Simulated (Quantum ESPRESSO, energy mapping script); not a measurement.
# MnSe: exchange couplings from total energies, part 3 of 3

Aim: the exchange couplings of MnSe from the energies of a few collinear orders, and the ordering temperature that they give.

PBE with U = 3 eV on Mn d, ortho-atomic projectors; plane waves, U on orthogonalised atomic orbitals unless named otherwise, collinear spin, no spin–orbit coupling.

So far. Step 9 (Uncompensated ++− start in cell D (6 atoms)): The run ends ferrimagnetic, 53.44 meV a magnetic atom below the parallel order of its cell. Step 10 (Order 9: parallel, cell E of 6 atoms): The run ends ferromagnetic. For each magnetic atom its energy differs from the parallel run of the first cell by -2.54 meV, an error that one common reference would have brought in.

The database entry behind the starting cell differs from later determinations by our own check (about 0.4 % short), so it need not match the best structure at ambient conditions.

### Step 11. Uncompensated ++− start in cell E (6 atoms)

Level of this step: PBE with U = 3 eV on Mn d, ortho-atomic projectors, GBRV potentials (Quantum ESPRESSO).

This order reverses 6.67 of the 12 neighbours at 3.85 Å, 2.67 of the 6 neighbours at 5.44 Å and 8 of the 24 neighbours at 6.66 Å, counted for an average magnetic atom.

Input file pw.in:

```
&control
  calculation = 'scf'
  prefix = 'pw'
  outdir = './tmp/'
  pseudo_dir = './pseudo/'
  verbosity = 'low'
/
&system
  ibrav = 0
  nat = 6
  ntyp = 3
  ecutwfc = 45
  ecutrho = 360
  nbnd = 49
  occupations = 'smearing'
  smearing = 'fd'
  degauss = 0.00367493
  nspin = 2
  starting_magnetization(1) = 0.3000
  starting_magnetization(2) = -0.3000
/
&electrons
  conv_thr = 1.5e-08
  electron_maxstep = 120
  mixing_beta = 0.3
  mixing_mode = 'plain'
/
ATOMIC_SPECIES
  Mn1 54.9380 Mn.upf
  Mn2 54.9380 Mn.upf
  Se 78.9710 Se.upf
CELL_PARAMETERS angstrom
  0.00000000 -2.72000000 -2.72000000
  -5.44000000 0.00000000 0.00000000
  2.72000000 5.44000000 -2.72000000
ATOMIC_POSITIONS crystal
  Mn1 0.66666667 0.66666667 0.33333333
  Mn1 0.33333333 0.33333333 0.66666667
  Mn2 0.00000000 0.00000000 0.00000000
  Se 0.66666667 0.16666667 0.33333333
  Se 0.33333333 0.83333333 0.66666667
  Se 0.00000000 0.50000000 0.00000000
K_POINTS automatic
  6 6 6 0 0 0
HUBBARD {ortho-atomic}
U Mn1-3d 3
U Mn2-3d 3
```

The run is started by

```console
$ OMP_NUM_THREADS=1 mpirun -n 4 pw.x -nk 4 -in pw.in > pw.out
```

The log of the run:

```text
[banner, memory and clock lines left out]
Program PWSCF v.7.5 starts
[...]
unit-cell volume          =     814.8066 (a.u.)^3
     number of atoms/cell      =            6
[...]
number of electrons       =        63.00
     number of Kohn-Sham states=           49
     kinetic-energy cutoff     =      45.0000  Ry
     charge density cutoff     =     360.0000  Ry
[...]
The total energy is F=E-TS. E is the sum of the following terms:
     one-electron contribution =    -420.37248216 Ry
     hartree contribution      =     231.78291545 Ry
     xc contribution           =    -169.53073559 Ry
     ewald contribution        =    -406.45505874 Ry
     Hubbard energy            =       0.10762415 Ry
     total magnetization       =     5.00 Bohr mag/cell
     absolute magnetization    =    14.33 Bohr mag/cell
     convergence has been achieved in  12 iterations
[key lines of the parts left out:]
!    total energy              =    -764.46773765 Ry
the Fermi energy is     9.8601 ev
```

Elapsed: 1.7 min, on 4 MPI ranks of Arm Neoverse V2, shared host; peak memory 1.1 GiB.

The run ends ferrimagnetic, 44.26 meV a magnetic atom below the parallel order of its cell.

### Step 12. From energies to couplings

Each energy difference is a sum of couplings weighted by the pairs that the order reverses. A few near shells are fitted to the differences by least squares. Energies are those extrapolated to zero occupation width, not the free energies F.

The orders that converged (zero: parallel moments in the same cell):

```csv
order,atoms,energy (meV a magnetic atom),moments (μB),moments kept as typed,"opposed neighbours at 3.85, 5.44, 6.66 Å"
parallel in cell A,4,0.00,4.54,yes,"0, 0, 0"
compensated +− in cell A,4,-65.08,4.43,yes,"6, 6, 12"
parallel in cell B,4,0.00,4.54,yes,"0, 0, 0"
compensated +− in cell B,4,-19.99,4.51,yes,"8, 0, 16"
parallel in cell C,6,0.00,4.54,yes,"0, 0, 0"
uncompensated ++− in cell C,6,-31.91,4.47 to 4.50,yes,"5.33, 1.33, 16"
parallel in cell D,6,0.00,4.54,yes,"0, 0, 0"
uncompensated ++− in cell D,6,-53.44,4.41 to 4.48,yes,"4, 4, 12"
parallel in cell E,6,0.00,4.54,yes,"0, 0, 0"
uncompensated ++− in cell E,6,-44.26,4.43 to 4.49,yes,"6.67, 2.67, 8"
```

Couplings from the energies, with E = −Σ J e·e over ordered pairs:

```csv
pair,distance (Å),neighbours,J (meV)
Mn–Mn,3.85,12,-0.844
Mn–Mn,5.44,6,-4.41
Mn–Mn,6.66,24,-0.300
```

Adding the shell at 7.69 Å gives -0.66, -4.3, -0.27 and -0.61 meV and a mean-field temperature of 144 K.

In mean field these couplings order at 205 K, at q = (0.50, 0.50, 0.50) in fractions of the conventional cell's reciprocal vectors, and give a Curie–Weiss temperature of -339 K.

### Step 13. Ordering temperature by Monte Carlo

Mean field ignores fluctuations and overstates the ordering temperature, so the model is also sampled. The heat capacity peaks where order sets in.

Classical unit spins with these couplings on 8×8×4 copies of a cell that holds the lowest order (512 spins), heat-bath sweeps, cooled from random directions, 1009 sweeps to settle and 3027 measured at each temperature, averaged over 4 runs.

```csv
T (K),order along the lowest pattern,net moment,heat capacity (k_B a spin)
24.6,0.44,0.01,0.99
42.0,0.43,0.01,1.10
68.2,0.41,0.01,1.20
85.7,0.38,0.01,1.29
103,0.35,0.02,1.44
129,0.29,0.02,1.79
138,0.25,0.02,1.91
147,0.22,0.02,1.89
164,0.16,0.02,1.24
182,0.12,0.02,0.71
208,0.10,0.02,0.39
225,0.08,0.02,0.29
```

The smoothed heat capacity peaks at 140 K. The order column follows one pattern alone; equivalent domains or another pattern share the rest.

### Step 14. Beside the first set of runs

The first set of orders, under PBE+U (4 eV), QE, GBRV, took 38 min of CPU time summed over its finished orders (seed run apart), these 38 min.

```csv
quantity,this set,first set
"J at 3.85 Å, meV",-0.844,-0.513
"J at 5.44 Å, meV",-4.41,-3.00
"J at 6.66 Å, meV",-0.300,-0.239
"ordering temperature, mean field, K",205,139
"heat-capacity peak, Monte Carlo, K",140,95.7
```

The coupling that led in the first set goes from -3.00 to -4.41 meV.

### Step 15. Summary of results

- lowest order tried: compensated +− in cell A
- largest fitted value, Mn–Mn at 5.44 Å: -4.41 meV
- ordering temperature, mean field: 205 K
- heat-capacity peak, Monte Carlo: 140 K

What this shows: Of the orders tried, MnSe prefers the order “compensated +− in cell A” under PBE+U (3 eV), QE, GBRV, with 6 of 12 neighbours at 3.85 Å, 6 of 6 neighbours at 5.44 Å and 12 of 24 neighbours at 6.66 Å opposed. The coupling at 5.44 Å is 1.5 times that of the first set, at 1.0 times the CPU time. The largest fitted coupling is the Mn–Mn pair at 5.44 Å, antiferromagnetic at -4.4 meV, across a ligand at about 180°. The straight metal–ligand–metal path outweighs the right-angled one, the pattern expected of superexchange through one ligand p orbital, which these runs do not test. The orders also reverse pairs at 7.69 Å, which are not fitted, so the fitted values hold their part too. With 5 differences for 3 couplings the fit misses by 5.2 meV at most, which is not small: farther shells, terms beyond the Heisenberg form or the mesh can cause that. In the fitted orders moments change by up to 2.8 % against the parallel run of the same cell, so their size stays put. One more shell, at 7.69 Å, moves the mean-field temperature from 205 to 144 K, so the temperatures, and any agreement with experiment, hang on where the fit is cut. Monte Carlo puts the peak at 0.68 of the mean-field temperature, since mean field leaves out fluctuations. In tests on simple cubic and body-centred models such peaks lay 5 to 6 % under the bulk value. On cooling, the order along the one computed pattern stays at or under 0.47: the model settles in an equivalent domain, a degenerate mixture or another order. The parallel order holds 5 μB a magnetic atom, spin 2.5; the common factor (S+1)/S would raise the classical 140 K to 196 K, a correction that often overshoots. The classical value and the one scaled by (S+1)/S differ by a factor of 1.4, so closeness of either to the measured temperature is partly a matter of convention.

Comparison with the measured values:

```
                             quantity  measured  PBE+U (3 eV), QE, GBRV, Monte Carlo  PBE+U (3 eV), QE, GBRV, Monte Carlo × (S+1)/S
ordering temperature (spin model) (K)       130                         140 (+7.5 %)                                  196 (+50.4 %)
```

Measured values from arxiv:1410.6562 (2014).

Verdict: For the ordering temperature, of the levels listed nearest comes PBE+U (3 eV), QE, GBRV, Monte Carlo (+7.5 %, good agreement) and farthest PBE+U (3 eV), QE, GBRV, Monte Carlo × (S+1)/S (+50.4 %, a clear miss). A U picked for its result is no test. No cell relaxation is part of this session.

[Logs and program files are shortened in this print: banners, set-up blocks, solver, clock and traceback lines can be left out without a mark of their own.]

[Logs are printed without paths, hosts, clocks, repeated set-up lines and the standing remarks that a program may print on its own settings, such as how far it seeks lower states.]

[Hosts, paths, dates, database ids (printed as entryN), source tags and the programs' standing remarks are cut or masked in the printed files.]

[Where a cell is said to come from a database of computed structures, the database is the Materials Project.]
